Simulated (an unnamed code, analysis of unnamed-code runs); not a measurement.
## V_Li in LiNbF6 (R-3): charge-transition levels and formation energies

Aim: at which Fermi levels does V_Li in LiNbF6 (R-3) change its charge? The model is a cell of 64 host atoms with 1 Li taken out.

Program: the unnamed code. Level of theory: place-levels on PBEsol runs: charge-transition levels and formation energies with image-charge correction and potential alignment at the atomic sites. Results are calculated unless marked as measured.

## (1) Set-up

The cell holds 63 atoms: 7 Li, 8 Nb and 48 F. Cell: a = 11.121 Å, b = 11.121 Å, c = 11.121 Å, α = 60.0°, β = 60.0°, γ = 60.0°. It derives from LiNbF6 (space group R-3). Nearest the centre at fractional (0.250, 0.250, 0.750): F10 at 2.03 Å, F11 at 2.03 Å, F14 at 2.03 Å, F12 at 2.03 Å, F13 at 2.03 Å, F15 at 2.03 Å, Nb57 at 3.93 Å, Nb17 at 3.93 Å.

Coordinates:

```xyz
63
Lattice="5.5583 3.2091 9.0824 -5.5583 3.2091 9.0824 0.0000 -6.4182 9.0824" Properties=species:S:1:pos:R:3 pbc="T T T"
Li    0.0000    0.0000    6.8118
Nb    0.0000    0.0000    0.0000
F    -1.4406   -0.8177    7.9843
F     0.0121    1.6565    7.9843
F     1.4285   -0.8388    7.9843
F     1.4406    0.8177    5.6393
F    -0.0121   -1.6565    5.6393
F    -1.4285    0.8388    5.6393
Nb    0.0000   -3.2091    4.5412
F    -1.4406   -4.0268   12.5255
F     0.0121   -1.5526   12.5255
F     1.4285   -4.0478   12.5255
F     1.4406   -2.3914   10.1805
F    -0.0121   -4.8656   10.1805
F    -1.4285   -2.3703   10.1805
Li   -2.7791    1.6045   11.3530
Nb   -2.7791    1.6045    4.5412
F    -4.2198    0.7868   12.5255
F    -2.7670    3.2610   12.5255
F    -1.3507    0.7658   12.5255
F    -1.3385    2.4223   10.1805
F    -2.7913   -0.0519   10.1805
F    -4.2076    2.4433   10.1805
Li   -2.7791   -1.6045   15.8942
Nb   -2.7791   -1.6045    9.0824
F    -4.2198   -2.4223   17.0667
F    -2.7670    0.0519   17.0667
F    -1.3507   -2.4433   17.0667
F    -1.3385   -0.7868   14.7217
F    -2.7913   -3.2610   14.7217
F    -4.2076   -0.7658   14.7217
Li    2.7791    1.6045   11.3530
Nb    2.7791    1.6045    4.5412
F     1.3385    0.7868   12.5255
F     2.7913    3.2610   12.5255
F     4.2076    0.7658   12.5255
F     4.2198    2.4223   10.1805
F     2.7670   -0.0519   10.1805
F     1.3507    2.4433   10.1805
Li    2.7791   -1.6045   15.8942
Nb    2.7791   -1.6045    9.0824
F     1.3385   -2.4223   17.0667
F     2.7913    0.0519   17.0667
F     4.2076   -2.4433   17.0667
F     4.2198   -0.7868   14.7217
F     2.7670   -3.2610   14.7217
F     1.3507   -0.7658   14.7217
Li    0.0000    3.2091   15.8942
Nb    0.0000    3.2091    9.0824
F    -1.4406    2.3914   17.0667
F     0.0121    4.8656   17.0667
F     1.4285    2.3703   17.0667
F     1.4406    4.0268   14.7217
F    -0.0121    1.5526   14.7217
F    -1.4285    4.0478   14.7217
Li    0.0000    0.0000   20.4355
Nb    0.0000    0.0000   13.6236
F    -1.4406   -0.8177   21.6080
F     0.0121    1.6565   21.6080
F     1.4285   -0.8388   21.6080
F     1.4406    0.8177   19.2629
F    -0.0121   -1.6565   19.2629
F    -1.4285    0.8388   19.2629
```

Screening for the image-charge correction: ε∞ = 2.11, ε0 = 6.37, from a response run on this crystal (DFPT, PBEsol) at that run's own cell.

The cell's shortest repeat is 11.1 Å.

## (2) The runs of each charge state

A transition level is the Fermi level at which two charge states cost the same, so each charge needs its own total energy, at its own relaxed structure.

Random displacements of about 0.05 Å break the site symmetry at the start, so that the relaxation can reach a distorted minimum if there is one. Forces are taken at the zone centre alone. The cell holds 1 electron more than the neutral one, with a uniform background that keeps it neutral on the whole.

The sampling was tested on the host first: at the k-points planned (1x1x1 Gamma-centred) its energy lies 0.002 eV an atom from the dense-mesh value, under the bound of 0.02 eV set for this test; that bounds the host's error, not the defect's.

One of the inputs; charge, spin and start change from state to state.

The input, qm1.relax_smeared/input.yaml:

```yaml
crystal:
  lattice:
    - [2.77914158, 1.60453816, 4.54121163]
    - [-2.77914158, 1.60453816, 4.54121163]
    - [0.0, -3.20907626, 4.54121165]
  atoms:
    - { symbol: Li, position: [0.5, 0.5, 0.5] }
    - { symbol: Nb, position: [0.0, 0.0, 0.0] }
    - { symbol: F, position: [0.2419393, 0.76031231, 0.7559414] }
    - { symbol: F, position: [0.76031231, 0.7559414, 0.2419393] }
    - { symbol: F, position: [0.7559414, 0.2419393, 0.76031231] }
    - { symbol: F, position: [0.7580607, 0.23968769, 0.2440586] }
    - { symbol: F, position: [0.23968769, 0.2440586, 0.7580607] }
    - { symbol: F, position: [0.2440586, 0.7580607, 0.23968769] }
  supercell: [2, 2, 2]
  defects: [{ vacancy: 8 }]
total_charge: -1
basis:
  ecutwfc: 420
  xc_grid: 2
hamiltonian:
  xc: pbesol
kpoints:
  mp_grid: { grid: [1, 1, 1] }
scf:
  occupations: { method: fermi_dirac, width: 0.01 }
  max_iter: 60
output:
  forces: true
  charged_corrections: { epsilon: 2.11, static_epsilon: 6.37 }
relax:
  f_tol: 0.01
  max_steps: 80
  random_displacement: { amplitude: 0.05, seed: 838 }
checkpoint:
  write: "../qm1.relax_smeared.run"
  compress: false
  write_wavefunctions: true
  write_every: 100000
```

The run is started by

```bash
> dft run input.yaml --threads 4 --pin off --max-ram 7536MiB --backend cpu --events-out ev --progress --plain --runs-dir out
```

The run of this state that the levels use, under PBEsol:

The input, qm1.point/input.yaml:

```yaml
crystal:
  checkpoint: "../qm1.relax_smeared.run"
  host: checkpoint
total_charge: -1
basis:
  ecutwfc: 420
  xc_grid: 2
hamiltonian:
  xc: pbesol
kpoints:
  mp_grid: { grid: [1, 1, 1] }
scf:
  occupations: { method: fermi_dirac, width: 0.01 }
  max_iter: 60
output:
  forces: true
  eigenvalues: true
  charged_corrections:
    epsilon: 2.11
    static_epsilon: 6.37
    defect_position: [0.25, 0.25, 0.75]
  eigenstates: { localisation: true }
  populations: true
  band_densities: [{ bands: [v1, v1] }, { bands: [c1, c1] }]
  write_density: true
  write_potential: true
  volumetric_format: npy
checkpoint:
  read: "../qm1.relax_smeared.run"
  write: "../qm1.point.run"
  compress: false
  write_wavefunctions: false
  write_every: 100000
```

Relaxations under PBEsol at the zone centre alone; times on 4 threads of Arm Neoverse V2, shared host:

```csv
charge,moment (μB),occupations,outcome,steps,largest displacement against the far atoms (Å),time
−1,0,fermi-dirac,converged,18,0.40,83 s
0,1,fermi-dirac,converged,6,0.06,1.7 min
```

Single points under PBEsol at the zone centre alone; times on 4 threads of Arm Neoverse V2, shared host:

| charge | moment (μB) | occupations | outcome | time |
| --- | --- | --- | --- | --- |
| −1 | 0 | fermi-dirac | converged | 5.4 s |
| 0 | 1 | fermi-dirac | converged | 19 s |

Distances (Å) from the ideal centre to the nearest atoms after relaxation with PBEsol:

```
charge  moment (μB)      1.      2.      3.      4.      5.      6.
    −1            0  F 2.13  F 2.14  F 2.15  F 2.15  F 2.15  F 2.16
     0            1  F 2.06  F 2.07  F 2.07  F 2.07  F 2.07  F 2.07
```

## (3) Placing the levels, PBEsol

A charged cell interacts with its images and the background, and its potential has another zero than the host's. place-levels removes the first by a point-charge model, screened by the static dielectric constant since the ions have relaxed around the charge, and the second by comparing potentials at atoms far from the defect.

The host is a run of the defect-free crystal in the same cutoffs, grids and k-points, so that basis and sampling errors cancel in part in the differences. Its band edges come from a run of the primitive cell that searches the zone for them. Chemical potentials are energies per atom of Li (bcc), run with the same functional and cutoff.

The input, levels.point.yaml:

```yaml
host:
  run: host.point.run
  levels_from: { run: edges.point.run }
states: [qm1.point.run, q0_M1.point.run]
geometry_from:
  qm1.point.run: qm1.relax_smeared.run
  q0_M1.point.run: q0_M1.relax_smeared.run
  host.point.run: host.relax.run
chemical_potentials:
  Li:
    energy: -202.99658
    dataset: "<sha256 of the dataset>"
epsilon: 2.11
static_epsilon: 6.37
vertical:
  - { from: qm1.point.run, to: qm1.point_neutral.run }
```

The run is started by

```bash
> dft place-levels levels.point.yaml -- --threads 4 --pin off --max-ram 7536MiB
```

Numbers of over 12 decimals in the logs are rounded to 6 here.

What it wrote:

```text
[... repeated set-up lines and file paths are left out, and long positions are rounded to six places ...]
(0/-1) 0.418 eV above the valence edge, 5.038 eV under the conduction edge
formation energy of charge 0: +7.815 eV with the Fermi level at the valence edge
formation energy of charge -1: +8.233 eV with the Fermi level at the valence edge
vertical -1 to 0: no energy, since no alignment is typed
  the change from vertical[0].from (qm1.point.run) to vertical[0].to (qm1.point_neutral.run): by its potential at epsilon 2.11 it stands at 0.750 0.749 0.250, with an rms radius of about 6.8 Å (3.9 3.9 3.9 Å across the planes of the cell's vectors); [...]
  edges by pbesol of host.levels_from (edges.point.run), its mesh sampled to repeats of 33.35 Å (the valence edge -0.005 eV and the conduction edge +0.002 eV from those of the host's own run), gap 5.457 eV; the host is sampled to repeats of 11.12 Å
  the defect's cells are sampled to repeats of 11.12 Å, like sampling
  charge 0: +0.000 eV for its dipole among its images, +0.000 omitted
  states[1] (q0_M1.point.run): levels filled in part (TS 0.019 eV): its energy is of no whole electron's
  charge -1: -75866.1523 eV with its correction of +0.437 eV, at epsilon 6.37, aligned at sites: -0.1070 eV, mean over 27 atomic sites at or beyond 5.56 Å from the defect at [0.2500, 0.2500, 0.7500], with +0.000000 for the charge's moments and without [...]
  of states[1] (q0_M1.point.run): its only k-point is the zone centre, where a defect's energies can be off by tenths of an eV or more: see "From the zone centre to a mesh" in the quickstart; [...]
  of states[0] (qm1.point.run): it parts from the run at its places by a charge that spreads by about 3.9 Å along one vector (1.6 Å or more is wide), by its potential at epsilon 2.11, taken for that of held ions (one typed too small widens it), where the cell [...]
  of vertical[0].from (qm1.point.run): its only k-point is the zone centre, where a defect's energies can be off by tenths of an eV or more: see "From the zone centre to a mesh" in the quickstart; [...]
  vertical[0].to (qm1.point_neutral.run): levels filled in part (TS 0.019 eV): its energy is of no whole electron's
  of vertical[0].to (qm1.point_neutral.run): its only k-point is the zone centre, where a defect's energies can be off by tenths of an eV or more: see "From the zone centre to a mesh" in the quickstart; stability_check_not_made
```

Run time: 0.18 s. Hardware: 4 threads of Arm Neoverse V2, shared host.

Levels between the charges placed, in eV above the valence top:

```csv
,gap (eV),(0/−1)
PBEsol,5.46,0.42
```

Corrections by state:

| charge | moment (μB) | image terms and alignment (eV) | band filling (eV) | ε used | over the lowest of its charge, as the program ranks them, band filling apart (eV) |
| --- | --- | --- | --- | --- | --- |
| 0 | 1.0 | 0.000 | - | - | 0.000 |
| −1 | 0.0 | 0.437 | - | 6.37 | 0.000 |

The charged structures listed were also run neutral, and place-levels reads from each pair, by the potential or the spins, how wide the charge is by which they differ; that can be the carrier of either run.

| charge | rms radius (Å) | spread where it is widest against the cell (Å) | wide from (Å) | reading |
| --- | --- | --- | --- | --- |
| −1 | 6.8 | 3.93 | 1.57 | wide |

The neutral runs of these pairs need not share the spin of the lowest neutral state, and very wide values only mean spread over the cell.

From the program's caveats on the states, each cut to its opening words:

- charge 0 (1 μB), −1: its only k-point is the zone centre, where a defect's energies can be off by tenths of an eV or more
- charge 0 (1 μB): its alignment with the host at atomic sites is doubtful: the mean over the far sites moves by +0.0539 eV from their farther parts to their nearer, more than [...]
- charge 0 (1 μB): flagged: stability check not made
- charge −1: it parts from the run at its places by a charge that spreads by about 3.9 Å along one vector (1.6 Å or more is wide), by its potential at epsilon 2.11, taken [...]
- charge −1: its alignment with the host at atomic sites is doubtful: the mean over the far sites moves by +0.6008 eV from their farther parts to their nearer, more than [...]

Chemical potentials of the elements' reference phases, run alike. Formation energy by charge state (elemental references; gap 5.46 eV):

```csv
charge,at valence top (eV),at conduction bottom (eV),correction included (eV)
0,7.81,7.81,0.00
−1,8.23,2.78,0.44
```

```csv
Fermi level (eV),lowest formation energy (eV)
0.00,7.81
0.50,7.74
0.99,7.24
1.49,6.75
1.98,6.25
2.48,5.75
2.98,5.25
3.47,4.76
3.97,4.26
4.47,3.77
4.96,3.27
5.46,2.78
```

## (4) What a wrong or other choice does

The levels are placed again with one choice changed, to see how much they rest on it.

levels.try0.yaml is levels.point.yaml with these lines changed:

```diff
-epsilon: 2.11
-static_epsilon: 6.37
+epsilon: 2.81
+static_epsilon: 8.47
```

The run is started by

```bash
> dft place-levels levels.try0.yaml -- --threads 4 --pin off --max-ram 7536MiB
```

What it wrote:

```text
(0/-1) 0.363 eV above the valence edge, 5.094 eV under the conduction edge
formation energy of charge 0: +7.815 eV with the Fermi level at the valence edge
formation energy of charge -1: +8.178 eV with the Fermi level at the valence edge
vertical -1 to 0: no energy, since no alignment is typed
[...]
[... the lines on each state left out ...]
```

Wall time 0.19 s (4 threads of Arm Neoverse V2, shared host).

The change: dielectric constants a third too high.

Levels in eV above the valence top; the changed ones are not the defect's:

```
           gap (eV)  (0/−1)
  changed      5.46    0.36
as set up      5.46    0.42
```

The largest shift is 0.06 eV.

## (5) What a wrong or other choice does

In this try the input is made faulty on purpose, to show what that does.

Another version of the file is tried.

levels.try1.yaml is levels.point.yaml with these lines changed:

```diff
-  Li:
-    energy: -202.99658
-    dataset: "<sha256 of the dataset>"
+  Li: -202.99658
```

The run is started by

```bash
> dft place-levels levels.try1.yaml -- --threads 4 --pin off --max-ram 7536MiB
```

What it wrote:

```text
Error: YAML parse error: error: line 10 column 3: chemical_potentials.Li: expected a mapping of `energy` and `dataset` (the content sha256 that the runs behind the energy print of the element's pseudopotential file), got a number
  --> <input>:10:3
   |
 8 |   host.point.run: host.relax.run
 9 | chemical_potentials:
10 |   Li: -202.99658
   |   ^ chemical_potentials.Li: expected a mapping of `energy` and `dataset` (the content sha256 that the runs behind the energy print of the element's pseudopotential file), got a number
11 | epsilon: 2.11
12 | static_epsilon: 6.37
   |
```

Elapsed: 0.01 s, on 4 threads of Arm Neoverse V2, shared host.

The change: chemical potentials as bare numbers.

No levels were formed: the file was rejected.

## (6) Summary of results

* gap of the host: 5.46 eV (PBEsol)
* level (0/minus 1): 0.42 eV above the valence top
* lowest of the charges placed, just above the valence top (0.02 eV): 0
* lowest of the charges placed, just below the conduction bottom (0.02 eV): −1
* lowest formation energy at mid-gap of the charges run, elemental references: 5.50 eV

**Reading.** Of the charges placed (−1 and 0), the lowest changes at 0.42 eV (0/−1) above the valence top, in a gap of 5.46 eV. (0/−1) lies nearer to a band edge than the share of the finite-size correction in it (0.44 eV), and that correction holds for a localised charge alone. Charges above 0 and below −1 were not placed, so these runs say nothing of levels that involve them. States placed: 0 at 1 μB; −1 at 0 μB. Other spin states or structures, where not listed, weren't placed. The program doubts the alignment of potentials for at least one state, a sign that the cell is small. Keep in mind: sampling at the zone centre alone can move energies of charged and open-shell states by tenths of an eV or more in cells of this size; PBEsol makes the gap too small and tends to spread out bound carriers; where a gas molecule sets a chemical potential or the host's formation energy, its binding is uncorrected.

[Logs are printed without paths, hosts, clocks, repeated set-up lines and the standing remarks that a program may print on its own settings, such as how far it seeks lower states.]

[Hosts, paths, dates, database ids (printed as entryN), source tags and the programs' standing remarks are cut or masked in the printed files.]

[Where a table of states has a column of steps, it counts the stored structures, which are thinned; the runs took as many ionic steps or more.]

[A defect's name tells the site on which it was built; relaxed atoms can leave that site.]

[For some hosts the program warned that the k-mesh of the response run may be too coarse for force constants and the static dielectric constant; such warnings are not shown here.]
